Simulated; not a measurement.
## ThTi2O6 (C2/m) (72 atoms): geometry optimisation

The cell holds 72 atoms: 8 Th, 16 Ti and 48 O. Cell: a = 9.822 Å, b = 7.648 Å, c = 14.072 Å, α = 90.0°, β = 118.8°, γ = 90.0°. It derives from ThTi2O6 (C2/m), repeated 1×2×2. ThTi2O6, space group C2/m, structure from the Crystallography Open Database, 1 x 2 x 2 conventional cells; every coordinate displaced by a Gaussian of 0.01 A; then relaxed.

| Property | Result |
| --- | --- |
| method | Kohn-Sham DFT, PBE, norm-conserving pseudopotentials, plane waves |
| program | unnamed code |
| settings of one run | cutoff 1142.88 eV, 1×1×1 k-mesh, fixed occupations, threads 8, repeats 1×1×1, PAW set nc |
| cost | 3 runs, 3.2 min in all on 8 threads of AMD EPYC 7B13 (Zen 3), shared host (the runs of this entry) |
| notes | One k-point samples the zone, so gaps and level spacings can miss the band edges. Only the Γ point is sampled, in a cell whose shortest periodic width is 8 Å. Spin–orbit coupling is left out, which matters for the levels of the heavy elements. |
| energy change in the relaxation | -53.14 meV/atom |
| r.m.s. displacement | 0.099 Å |
| largest displacement | 0.21 Å |
| free energy per atom | -1185.3065 eV/atom |
| density | 6.08 g/cm³ |
| pressure | 2.418 GPa |
| r.m.s. force component | 0.00138 eV/Å |
| spacing of highest filled and lowest empty level | 3.134 eV |
| wall time of the 3 DFT runs | 3.2 min |

Relaxation lowers the energy by 53.1 meV/atom and moves atoms by 0.099 Å r.m.s.; the r.m.s. force component goes from 0.86 to 0.0014 eV/Å. By the final cutoffs no bond was broken or made. From the first step to the last the energy fell by 3.826 eV, and the largest move was 0.21 Å (O64).

[Hosts, paths, dates, database ids (printed as entryN), source tags and the programs' standing remarks are cut or masked in the printed files.]
